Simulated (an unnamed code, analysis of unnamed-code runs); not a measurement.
# V_Si-Bi_Si in Si (Fd-3m), charge +1

One charge state (+1) of a complex in Si (Fd-3m), run in a cell of 216 host atoms with 1 site emptied and 1 Bi put on a site of the host.

Program: the unnamed code. Level of theory: plane-wave PAW DFT, PBE; relaxation and single points of a defect supercell at fixed charge in a uniform background. Results are calculated unless marked as measured.

## (1) Starting point

The cell holds 215 atoms: 214 Si and 1 Bi. Cell: a = 16.409 Å, b = 16.409 Å, c = 16.409 Å, α = 90.0°, β = 90.0°, γ = 90.0°. It derives from Si (space group Fd-3m). Nearest the centre at fractional (0.375, 0.375, 0.375): Bi105 at 1.18 Å, Si16 at 2.98 Å, Si108 at 2.98 Å, Si31 at 2.98 Å, Si107 at 2.98 Å, Si78 at 2.98 Å, Si106 at 2.98 Å, Si35 at 4.04 Å. The cell carries charge +1.

The host's dielectric constants go in as inputs: 12.98 for the electrons alone, 12.98 with the ions, computed on the host (DFPT, PBE).

The cell's shortest repeat is 16.4 Å.

## (2) Relaxation, PBE

Random displacements of about 0.05 Å break the site symmetry at the start, so that the relaxation can reach a distorted minimum if there is one. Forces are taken at the zone centre alone. The cell holds 1 electron fewer than the neutral one, with a uniform background that keeps it neutral on the whole.

Input file qp1.relax_smeared/input.yaml:

```yaml
crystal:
  lattice:
    - [5.46982038, 0.0, 0.0]
    - [0.0, 5.46982038, 0.0]
    - [0.0, 0.0, 5.46982038]
  atoms:
    - { symbol: Si, position: [0.0, 0.0, 0.0] }
    - { symbol: Si, position: [0.0, 0.5, 0.5] }
    - { symbol: Si, position: [0.5, 0.0, 0.5] }
    - { symbol: Si, position: [0.5, 0.5, 0.0] }
    - { symbol: Si, position: [0.25, 0.25, 0.25] }
    - { symbol: Si, position: [0.25, 0.75, 0.75] }
    - { symbol: Si, position: [0.75, 0.25, 0.75] }
    - { symbol: Si, position: [0.75, 0.75, 0.25] }
  supercell: [3, 3, 3]
  defects: [{ vacancy: 108 }, { substitution: { at: 104, symbol: Bi } }]
total_charge: 1
basis:
  ecutwfc: 420
  xc_grid: 2
hamiltonian:
  xc: pbe
kpoints:
  mp_grid: { grid: [1, 1, 1] }
scf:
  occupations: { method: fermi_dirac, width: 0.01 }
  max_iter: 100
output:
  forces: true
  charged_corrections:
    epsilon: 12.98
    static_epsilon: 12.98
    defect_position: [0.375, 0.375, 0.375]
relax:
  f_tol: 0.01
  max_steps: 80
  random_displacement: { amplitude: 0.05, seed: 4150 }
checkpoint:
  write: "../qp1.relax_smeared.run"
  compress: false
  write_wavefunctions: true
  write_every: 100000
```

Command:

```sh
> dft run input.yaml --threads 12 --pin off --max-ram 56524MiB --backend cuda --events-out ev --progress --plain --runs-dir out
```

Numbers of over 12 decimals in the logs are rounded to 6 here.

Log:

```text
[... repeated set-up lines and file paths are left out, and long positions are rounded to six places ...]
Engine: dft, aarch64-unknown-linux-gnu
[...]
Pseudopotential: Si, paw, valence charge 4, recommended cutoff 420 eV (normal), Si.paw
Pseudopotential: Bi, paw, valence charge 15, recommended cutoff 420 eV (normal), Bi.paw
Functional definition: PBE
[...]
Crystal: 215 atoms, lattice volume = 4418.582 Å³
Basis set: ecut = 420 eV, 86407 PW (Γ), exchange–correlation on 240×240×240 points (8 copies of the dense FFT grid, shifted against one another)
Bands: 650, of which v1, the nominal top of the filled ones, is band 435 counted from 1 (434 counted from 0)
[...]
k-points: 1
[...]
Functional: x = pbe(κ = 0.804, μ = 0.219515), c = pbe(β = 0.066725)
[...]
SCF 1 converged in 9 iterations: F = -148453.903583 eV  dr2 = 3.09e-7
[...]
relax step   1: F+E_penalty+E_count = -148453.90358332 eV  Δ(F+E_penalty+E_count) = +0.000e0 eV  max|allowed force component| = 3.306e0 eV/Å  Δτ_max = 0.0000 Å  (9 SCF iters, dr2 threshold 2.50e-6 eV, [...]
[... the SCF cycles and remarks between the steps are left out from here to the last step ...]
relax step   9: F+E_penalty+E_count = -148459.99369154 eV  Δ(F+E_penalty+E_count) = -1.559e-3 eV  max|allowed force component| = 5.660e-3 eV/Å  Δτ_max = 0.0070 Å  (5 SCF iters, dr2 threshold 2.01e-7 e [...]
[...]
SCF 10 converged in 3 iterations: F = -148459.993692 eV  dr2 = 1.70e-8
relax step  10: F+E_penalty+E_count = -148459.99369160 eV  Δ(F+E_penalty+E_count) = -6.170e-8 eV  max|allowed force component| = 5.663e-3 eV/Å  Δτ_max = 0.0000 Å  (3 SCF iters, accepted)
[...]
SCF converged after 3 iterations
[...]
```

The job ended after 16 s (1 × NVIDIA GB200 with 12 threads of Arm Neoverse V2, shared host; peak memory 2.7 GiB).

Relaxation path:

```csv
step,energy less that of the first step (eV),largest force component (eV/Å)
1,0.0000,3.3063
2,-4.5310,1.5743
3,-5.7462,0.7084
4,-6.0273,0.3038
5,-6.0641,0.2134
6,-6.0861,0.0568
7,-6.0871,0.0336
8,-6.0885,0.0239
9,-6.0901,0.0057
10,-6.0901,0.0057
```

The atoms that moved most (Å, from the sites as typed, ahead of the random displacement, the mean shift of all atoms taken out):

```csv
atom,dx,dy,dz,length
Bi105,0.476,0.476,0.476,0.825
Si31,-0.035,0.056,-0.035,0.075
Si16,-0.035,-0.035,0.056,0.075
Si78,0.056,-0.035,-0.035,0.075
Si109,-0.001,-0.017,-0.017,0.024
Si111,-0.017,-0.017,-0.001,0.024
Si110,-0.017,-0.001,-0.017,0.024
Si30,-0.018,0.012,-0.007,0.023
```

The largest force component ends at 0.0057 eV/Å, within the tolerance of 0.01 eV/Å. The energy fell by 6.09 eV, counted from the randomly displaced start.

Neighbours of the ideal centre at the end:

```csv
atom,distance (Å)
Bi105,0.361
Si106,2.973
Si108,2.974
Si107,2.976
Si31,3.040
Si16,3.043
Si78,3.044
Si40,4.022
Si102,4.023
Si39,4.024
Si103,4.026
Si86,4.027
Si88,4.028
Si36,4.064
Si98,4.065
Si35,4.066
```

## (3) Single point

This run also reports how far each state near the gap is spread.

Input file qp1.point/input.yaml:

```yaml
crystal:
  checkpoint: "../qp1.relax_smeared.run"
  host: checkpoint
total_charge: 1
basis:
  ecutwfc: 420
  xc_grid: 2
hamiltonian:
  xc: pbe
kpoints:
  mp_grid: { grid: [1, 1, 1] }
scf:
  occupations: { method: fermi_dirac, width: 0.01 }
  max_iter: 100
output:
  forces: true
  eigenvalues: true
  charged_corrections:
    epsilon: 12.98
    static_epsilon: 12.98
    defect_position: [0.375, 0.375, 0.375]
  eigenstates: { localisation: true }
  populations: true
  band_densities: [{ bands: [v1, v1] }, { bands: [c1, c1] }]
  write_density: true
  write_potential: true
  volumetric_format: npy
checkpoint:
  read: "../qp1.relax_smeared.run"
  write: "../qp1.point.run"
  compress: false
  write_wavefunctions: false
  write_every: 100000
```

Log:

```text
Warning: at least one further symmetry operation maps every atom of the structure, as the run holds it, onto an atom to within 2.19e-5 (fractional), and is not used: no operation is sought that the at [...]
crystal.checkpoint: the structure is that of <dir>, a `relax` run, at its step 10: its result, under pbe at a charge of 1 e; 215 atoms read, 0 with a starting moment; crystal.structure_sha256 for this [...]
[...]
Crystal: 215 atoms, lattice volume = 4418.582 Å³
Basis set: ecut = 420 eV, 86407 PW (Γ), exchange–correlation on 240×240×240 points (8 copies of the dense FFT grid, shifted against one another)
Bands: 650, of which v1, the nominal top of the filled ones, is band 435 counted from 1 (434 counted from 0)
[...]
SCF iter   2: F=-148459.993692 eV  HF=-148459.993692 eV  |F-HF|=4.39e-9  |Δ(HF+E_count)|=   6.29e-9  Δρ=3.48e-7  dr2=7.47e-9  ethr=1.95e-12  ⟨swp⟩=8.0  Hψ=2956  notcnv=0
SCF 1 converged in 2 iterations: F = -148459.993692 eV  dr2 = 7.47e-9
[...]
SCF converged after 2 iterations
Free energy (F): -148459.993692 eV
[...]
Fermi energy:    6.296872 eV
[...]
spilling = 0.009116 (of n_electrons = 870.000000)
--- Band densities, each state counted as filled ---
[...]
```

Wall time 6.2 s (1 × NVIDIA GB200 with 12 threads); peak memory 2.6 GiB.

From eigenstates.tsv, first k-point; energies on the run's zero. The participation number counts the atoms that a state is spread over, of 215; bands count from 0.

```csv
spin,band,energy (eV),occupation,participation,largest share on,share
both,429,5.504,2.00,140.1,Bi105,0.02
both,430,5.504,2.00,140.1,Bi105,0.02
both,431,5.867,2.00,120.5,Bi105,0.03
both,432,5.885,2.00,143.2,Si108,0.03
both,433,5.885,2.00,143.0,Si106,0.04
both,434,6.173,2.00,59.7,Bi105,0.05
both,435,6.428,0.00,22.5,Si106,0.17
both,436,6.428,0.00,22.5,Si107,0.15
both,437,6.758,0.00,162.5,Bi105,0.02
both,438,6.758,0.00,162.5,Bi105,0.02
both,439,6.776,0.00,186.9,Si66,0.01
```

Under PBE at the zone centre alone, the highest filled state is spread over 60 of 215 atoms, and the lowest empty one, 0.26 eV above it, is spread over 22 of 215 atoms.

From the caveats of place-levels on the PBE run of this state at the zone centre alone, each cut to its opening words:

- charge +1: it parts from the run at its places by a charge that spreads by about 3 Å along one vector (2.8 Å or more is wide), by the spins about the atoms, where the [...]
- charge +1: its only k-point is the zone centre, where a defect's energies can be off by tenths of an eV or more

## (4) Outcome

```json
{
 "charge": "+1",
 "total moment": "none, the run has no spin polarisation",
 "energy gained in the first finished relaxation of this state as set up": "6.09 eV, from the randomly displaced start",
 "largest displacement from the ideal sites": "0.82 Å",
 "atoms nearest to the centre": "Bi 0.36, Si 2.97, Si 2.97, Si 2.98, Si 3.04, Si 3.04, Si 3.04 Å",
 "highest filled state at the first k-point": "spread over 60 of 215 atoms",
 "lowest empty state at the first k-point": "0.26 eV above it, spread over 22 of 215 atoms"
}
```

**Reading.** At charge +1 the cell relaxes by 6.09 eV from its start (a figure that depends in part on that start) in its first finished relaxation; after the last one (PBE) atoms stand up to 0.82 Å from the ideal sites; at the first k-point the highest filled state is spread over 60 of 215 atoms and the lowest empty one lies 0.26 eV above it. place-levels (PBE) holds charge +1 at 0 μB (lowest) and 2 μB (0.12 eV over the lowest), and puts (+1/0) at 0.31 eV above the valence top, with a gap of 0.60 eV. The energy fell by 6.090 eV from the randomly displaced start; against the sites as typed, Bi105 ends farthest off, by 0.82 Å, once the mean shift is taken out. Against a neutral run at the same places, place-levels reads the difference in charge as wide (3.03 Å where it is widest against the cell, wide from 2.84 Å); the carrier so read can be that of either run. What this leaves open: PBE makes the gap too small and tends to spread out bound carriers; spin–orbit coupling, which can matter with heavy atoms, is left out.

[Logs are printed without paths, hosts, clocks, repeated set-up lines and the standing remarks that a program may print on its own settings, such as how far it seeks lower states.]

[Hosts, paths, dates, database ids (printed as entryN), source tags and the programs' standing remarks are cut or masked in the printed files.]

[A defect's name tells the site on which it was built; relaxed atoms can leave that site.]

[For some hosts the program warned that the k-mesh of the response run may be too coarse for force constants and the static dielectric constant; such warnings are not shown here.]
